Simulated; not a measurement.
# Charge state 0 of Al_H in AlH3 (R-3c), part 2 of 2

Wanted: the geometry of Al_H at charge 0 in AlH3 (R-3c), and the states that it brings. We take a cell of 64 host atoms with 1 H taken out and 1 Al put in.

Plane-wave PAW DFT, r2SCAN; relaxation and single points of a defect supercell.

So far: The structure; Relaxing the atoms, r2SCAN.

### Step 3. Single point

Level of this step: plane-wave PAW DFT, r2SCAN; single point of a neutral defect supercell on the structure relaxed with r2SCAN.

Defect states can disperse in a cell of this size, so the energy is taken again at a 2×2×2 shifted mesh, on the relaxed structure. This run also reports how far each state near the gap is spread.

The sampling is now a 2×2×2 shifted mesh.

Contents of q0.point/input.yaml:

```yaml
crystal:
  checkpoint: "../q0.relax.run"
  host: checkpoint
basis:
  ecutwfc: 500
  xc_grid: 2
hamiltonian:
  xc: r2scan
kpoints:
  mp_grid: { grid: [2, 2, 2], shift: [0.5, 0.5, 0.5] }
scf:
  occupations: { method: fermi_dirac, width: 0.01 }
  max_iter: 100
output:
  forces: true
  eigenvalues: true
  charged_corrections:
    epsilon: [4.62, 4.62, 4.82]
    static_epsilon: [11.29, 11.29, 13.67]
    defect_position: [0.375, 0.55869, 0.69131]
  eigenstates: { localisation: true }
  populations: true
  band_densities: [{ bands: [v1, v1] }, { bands: [c1, c1] }]
  write_density: true
  write_potential: true
  volumetric_format: npy
checkpoint:
  read: "../q0.relax.run"
  write: "../q0.point.run"
  compress: false
  write_wavefunctions: false
  write_every: 100000
```

On the command line:

```console
> dft run input.yaml --threads 2 --pin off --max-ram 3768MiB --backend cpu --events-out ev --progress --plain --runs-dir out
```

Numbers of over 12 decimals in the logs are rounded to 6 here.

Output:

```text
[...]
crystal.checkpoint: the structure is that of <dir>, a `relax` run, at its step 16: its result, under r2scan at a charge of 0 e; 64 atoms read, 0 with a starting moment; crystal.structure_sha256 for this input is
[...]
Crystal: 64 atoms, lattice volume = 533.723 Å³
Basis set: ecut = 500 eV, 13541 PW (Γ), exchange–correlation on 144×144×144 points (8 copies of the dense FFT grid, shifted against one another)
Bands: 113, of which v1, the nominal top of the filled ones, is band 49 counted from 1 (48 counted from 0)
Symmetry: 1 space group operations
[...]
k-points: 4 of 8 (time reversal used)
[...]
SCF iter   6: F=-9936.409347 eV  HF=-9936.409347 eV  |F-HF|=5.26e-9  |Δ(HF+E_count)|=   1.87e-7  Δρ=1.56e-6  dr2=2.57e-8  dr2_τ=2.90e-10  ethr=1.02e-10  ⟨swp⟩=17.2  Hψ=3335  notcnv=0
SCF 1 converged in 6 iterations: F = -9936.409347 eV  dr2 = 2.57e-8
[...]
SCF converged after 6 iterations
Free energy (F): -9936.409347 eV
[...]
Internal energy: -9936.408840 eV  (E = F + TS)
E sigma→0 (E₀):  -9936.409094 eV
Entropy (-TS):   -0.000507 eV (-0.008 meV/atom)
Fermi energy:    5.140844 eV
[...]
--- Forces (eV/Å), atoms counted from 1 ---
  atom   1  Al     0.01124807     0.03804556    -0.03372350
  atom   2  Al    -0.01965855     0.06444796    -0.00057424
  [... 10 atoms left out ...]
  atom  13  H     -0.07523892     0.02502450    -0.01425650
  [... 9 atoms left out ...]
  atom  23  H     -0.03832903     0.10210357    -0.12784094
  [... 1 atom left out ...]
  atom  25  Al     0.01217774    -0.00917061    -0.01245039
  [... 1 atom left out ...]
  atom  27  H     -0.07965851    -0.01171875    -0.01283418
  atom  28  Al    -0.05027805     0.02257082    -0.14053327
  atom  29  H     -0.08078263     0.03240688     0.07334531
  [... 1 atom left out ...]
  atom  31  H      0.06544010     0.03997424     0.04699837
  atom  32  H      0.02823775     0.00151328     0.03132729
  [... 10 atoms left out ...]
  atom  43  H      0.03160412    -0.05120384     0.06327332
  [... 14 atoms left out ...]
  atom  58  Al    -0.00085686    -0.03201566    -0.03675604
  [... 6 atoms left out ...]
  max |Σ_I F_I| component: 1.05e-4 eV/Å
--- Band table (eV) ---
[...]
[... further k-points left out ...]
--- Löwdin populations: 64 sites ---
  site symbol       q [e]
     0     Al      2.2534
     1     Al      2.2420
  [... 10 atoms left out ...]
    12      H      1.1769
  [... 9 atoms left out ...]
    22      H      1.2315
  [... 1 atom left out ...]
    24     Al      2.4266
  [... 1 atom left out ...]
    26      H      1.2450
    27     Al      2.5019
    28      H      1.2398
  [... 1 atom left out ...]
    30      H      1.2345
    31      H      1.2269
  [... 10 atoms left out ...]
    42      H      1.2336
  [... 14 atoms left out ...]
    57     Al      2.3887
  [... 6 atoms left out ...]
  spilling = 0.010025 (of n_electrons = 98.000000)
--- Band densities, each state counted as filled ---
  window                                       electrons  max residual (eV)  cut levels
  bands: [v1, v1]                               2.000000             2.2e-9           0
  bands: [c1, c1]                               2.000000             3.3e-4           0
```

It took 58 s on 2 threads of Intel Xeon Platinum 8259CL at 2.50GHz (Skylake/Cascade Lake), shared host; peak memory 1.4 GiB.

Reading the cycles: dr2 is the Hartree energy of the density residual (eV), the measure of convergence; HF is the Harris–Foulkes estimate of the energy, which meets the free energy F at convergence.

Under r2SCAN at a 2×2×2 shifted mesh the largest force component on this structure is 0.14 eV/Å, so it isn't at rest in these settings.

From eigenstates.tsv, first k-point; energies on the run's zero. The participation number counts the atoms that a state is spread over, of 64; bands count from 0.

```tsv
spin	band	energy (eV)	occupation	participation	largest share on	share
both	43	0.621	2.00	36.3	H59	0.06
both	44	0.751	2.00	28.4	H36	0.10
both	45	1.030	2.00	29.8	H39	0.08
both	46	1.068	2.00	27.8	H20	0.07
both	47	2.358	2.00	12.5	Al28	0.21
both	48	4.631	2.00	45.2	Al9	0.05
both	49	5.188	0.02	43.8	Al28	0.06
both	50	5.472	0.00	56.7	Al25	0.03
both	51	5.578	0.00	58.3	H43	0.03
both	52	5.811	0.00	51.2	H15	0.04
both	53	6.365	0.00	56.0	Al1	0.03
```

Under r2SCAN at the first k-point of a 2×2×2 shifted mesh, the highest filled state is spread over 45 of 64 atoms, and the lowest empty one, 0.56 eV above it, is spread over 44 of 64 atoms.

Löwdin populations of the atoms near the centre, and their excess over far atoms of the same element, which can also hold differences between inequivalent host sites (the log counts sites from 0):

```tsv
atom	distance from the centre (Å)	electrons	excess
Al28	1.57	2.502	0.257
Al25	1.60	2.427	0.181
Al58	1.75	2.389	0.144
H29	2.34	1.240	-0.003
H13	2.37	1.177	-0.065
H23	2.37	1.231	-0.011
H27	2.38	1.245	0.003
H43	2.41	1.234	-0.009
```

Smooth density of the highest filled band in the ab plane at fractional z = 0.689, through the centre, with atoms of Al and H within 0.45 Å of it.

Ten steps, logarithmic in the rise over the least value, from '_' (0.02 × 1e-2 Å⁻³) to '@' (3.62 × 1e-2 Å⁻³), each cell a mean:
```
::....::--::..::==++****++--::--==++==::__::==++++==
--..::--====--..::==++**++==::--++****++--__::==++==
--::::==******==::..==++++==::--++####**++--..--====
--::::==**####**++--::======--::++**##****++--::--==
--::..==**##******++--::----::..==++********++==----
::..__::++********##**==::::::..::==++++++****++==::
....____--******######++--......__::==++++******==::
....____..==**########**==::....____::==++****++==::
..__..____..--++**####**==::..________..--==++++==::
______........--==++++++==--..____..____..::====--..
______......::--------==----::............::--==::..
__..::::::::::==++++++==--::------::......::--==--::
..::--++++++----++####**++----========::..::--====--
::::==**####**==--**%%%%##++--==******++--..::--==--
--::==**%%@@@@%%++==##%%%%**--==**######**==::::--==
--::--**%%@@@@@@%%**==######==--**##%%##****==------
--::..==**##%%@@@@%%**++****++::==######******++----
::::..::==**##%%@@@@%%++==++==::::++####********==--
......__::==**##%%@@%%**------::__--++**********++--
......____..==++##%%%%##==....::..__::++********++--
..__......__..--++**##**==::__....____::==++**++==--
..____........::--==++==--::..__________..--++++--::
________....::--==****--::::::....______..--++++==::
..__........::--++**##**--..::----::..__..--==++++--
```
Columns run along a (9.4 Å), rows up along b (9.4 Å). Atoms in or near the plane, at fractional coordinates: Al at (0.24, 0.24), H at (0.38, 0.04), H at (0.43, 0.31), Al at (0.26, 0.74), Al at (0.76, 0.26), H at (0.88, 0.07), Al at (0.75, 0.76), H at (0.88, 0.56), H at (0.94, 0.81).

Smooth density of the lowest empty band in the ab plane at fractional z = 0.689, through the centre, with atoms of Al and H within 0.45 Å of it.

Ten steps, logarithmic in the rise over the least value, from '_' (0.01 × 1e-2 Å⁻³) to '@' (1.57 × 1e-2 Å⁻³), each cell a mean:
```
++======++++======**######**++********==----++**##**
**++++++******++++++########****######**++--==****##
**++++**######**++++**########**########**==--==****
++++++**%%%%####**++****##******##########**++--==++
----==**%%%%%%####**********++++**####****####**==--
::::--++%%@@%%######**++++======++**####**##%%##**==
--::::==##@@@@@@%%%%##++==--::::--++######%%%%%%##++
==------++%%@@@@@@@@%%**==::____..--++####%%%%%%##**
++==----==**%%@@@@@@%%##++--______..--++**######**++
======--==++**##%%%%%%##++--..__....::--==++****++==
======------++**########**==::....::----====****====
====++====----==**######**++--::::::----==++******++
**++****++++==--++##%%%%%%##++==--------==++********
******######**++==**%%@@@@%%##**++++++==--==++******
****####%%%%%%##**++##%%@@%%##########**======++****
++**##%%%%%%%%%%%%##**##%%%%######%%%%****++====++++
==++**##%%####%%@@%%##**######**##%%%%##********++==
====++**####**##%%@@%%##++++++++**##%%%%########**++
==--==++##########%%%%##++------==**%%@@%%%%%%##**++
==----==++########%%##**++--....--++##%%@@@@%%##**++
==------==++**######**++==::..__..--++**##%%%%##**++
----------====++****==--::....____..::==++##%%##++--
----------------==****==::::::::::......::==****++--
==----====------==**####++======++==--::::--++****++
```
Columns run along a (9.4 Å), rows up along b (9.4 Å). Atoms in or near the plane, at fractional coordinates: Al at (0.24, 0.24), H at (0.38, 0.04), H at (0.43, 0.31), Al at (0.26, 0.74), Al at (0.76, 0.26), H at (0.88, 0.07), Al at (0.75, 0.76), H at (0.88, 0.56), H at (0.94, 0.81).

Electrostatic potential energy in the ab plane at fractional z = 0.689, through the centre, with atoms of Al and H within 0.45 Å of it. With pseudopotentials it is smooth inside the atoms' cores, unlike the true potential.

Ten even steps from '_' (-14 eV) to '@' (7 eV), each cell a mean:
```
@@@@@@@@@@@@@@@@@@%%####%%@@@@@@@@%%@@@@@@@@@@%%%%%%
@@@@@@@@%%%%%%@@@@@@%%%%%%%%@@%%%%####%%%%@@@@%%%%%%
%%@@@@%%##****##%%@@@@%%%%%%%%%%##++--==**%%%%@@%%%%
@@@@@@%%++::..::**%%%%@@@@@@@@%%##--____..++####%%@@
@@@@@@%%++..____..++##%%@@@@@@@@##--__....__==++++%%
@@@@@@@@##::__..__..++##%%@@@@@@%%**::__::__::++**%%
@@@@@@@@%%++..______==##%%@@@@@@@@%%++::____..++##%%
@@@@@@@@@@%%**--....==##@@@@@@@@@@@@%%**==::--**%%@@
@@@@@@@@@@@@%%##**++**%%@@@@@@@@@@@@@@%%##**++##%%@@
@@@@@@@@@@@@@@@@%%%%%%@@@@@@@@@@@@@@@@@@@@**..::##@@
@@@@@@@@@@@@@@%%%%%%@@@@@@@@@@@@@@@@@@@@@@%%..__==@@
@@@@@@@@@@@@@@%%####%%%%@@@@@@@@@@@@@@@@@@@@##==++%%
@@@@@@@@@@@@%%%%**++**##%%@@@@@@@@%%%%@@@@@@@@%%%%%%
@@@@%%%%%%%%%%%%##++==++##%%@@@@%%######%%@@@@%%%%%%
%%%%%%##**++**####**++++**##%%%%##++----++##%%%%%%%%
@@%%%%**::..::==****++**####%%%%##==______--**%%%%@@
@@@@%%++..__..__--**====##%%%%@@%%++....::__--**##%%
@@@@%%##::__--::__==****##%%@@@@%%##--__::..__==##%%
@@@@@@%%++....::__..**%%%%@@@@@@@@%%**--______==##%%
@@@@@@@@%%++::____..**%%@@@@@@@@@@@@%%##++::--++##%%
@@@@@@@@@@%%**++--==##%%@@@@@@@@@@@@@@@@%%**++**%%@@
@@@@@@@@@@@@@@%%**::++%%@@@@@@@@@@@@@@@@@@==__::%%@@
@@@@@@@@@@@@@@@@**____**@@@@@@@@@@@@@@@@@@##..__++@@
@@@@@@@@@@@@@@@@%%==__--%%@@@@@@@@@@@@@@@@@@##++**%%
```
Columns run along a (9.4 Å; values clipped at the 3rd and 97th percentile), rows up along b (9.4 Å). Atoms in or near the plane, at fractional coordinates: Al at (0.24, 0.24), H at (0.38, 0.04), H at (0.43, 0.31), Al at (0.26, 0.74), Al at (0.76, 0.26), H at (0.88, 0.07), Al at (0.75, 0.76), H at (0.88, 0.56), H at (0.94, 0.81).

From the caveats of place-levels on the r2SCAN run of this state at a 2×2×2 shifted mesh, each cut to its opening words:

- charge 0: a band-filling correction moves a carrier to the host's band edge, which changes its energy by -0.691 eV
- charge 0: its alignment with the host at atomic sites is doubtful: the cell is too small to show whether the defect's potential has decayed: take a larger one
- charge 0: the far atoms show a dipole or second moment of the defect's charge, for which the correction takes or leaves out 0.235 eV: further moments aren't read, and [...]
- charge 0: its sublattices stand up to 0.0295 Å off the host's, which by the two runs' forces adds about +0.02 eV to its energy against the host's, and moves the band [...]

### Step 4. Summary of results

| Property | Result |
| --- | --- |
| charge | 0 |
| total moment | none, the run has no spin polarisation |
| energy gained in the first finished relaxation of this state as set up | 14.50 eV, from the randomly displaced start |
| largest displacement from the ideal sites | 1.57 Å |
| neighbours of Al28 | H 1.77, H 1.78, H 1.78, H 1.81, H 1.88, Al 2.56 Å |
| move of Al28 off its site | 1.57 Å |
| highest filled state at the first k-point | spread over 45 of 64 atoms |
| lowest empty state at the first k-point | 0.56 eV above it, spread over 44 of 64 atoms |

**Reading.** At charge 0 the cell relaxes by 14.50 eV from its start (a figure that depends in part on that start) in its first finished relaxation; after the last one (r2SCAN) atoms stand up to 1.57 Å from the ideal sites; at the first k-point the highest filled state is spread over 45 of 64 atoms and the lowest empty one lies 0.56 eV above it. place-levels (r2SCAN) holds charge 0 at 0 μB, and puts (+1/0) at 3.04 eV (with band filling) (no change of the lowest state) and (0/−1) at 3.19 eV (with band filling) above the valence top, with a gap of 3.04 eV. The energy fell by 14.496 eV from the randomly displaced start; against the sites as typed, Al28 ends farthest off, by 1.57 Å, once the mean shift is taken out. Al28 ends 1.57 Å from where it was put, so the defect's name tells the start alone. Under r2SCAN at a 2×2×2 shifted mesh, the place-levels run that reads this state adds a band-filling term of -0.69 eV, which it does where it finds carriers beyond a band edge of the host. Limits: the images are only 8.9 Å apart; r2SCAN makes the gap too small and tends to spread out bound carriers; force components of up to 0.14 eV/Å remain in a run at the final settings.

[Logs are printed without paths, hosts, clocks, repeated set-up lines and the standing remarks that a program may print on its own settings, such as how far it seeks lower states.]

[Hosts, paths, dates, database ids (printed as entryN), source tags and the programs' standing remarks are cut or masked in the printed files.]

[A defect's name tells the site on which it was built; relaxed atoms can leave that site.]

[For some hosts the program warned that the k-mesh of the response run may be too coarse for force constants and the static dielectric constant; such warnings are not shown here.]
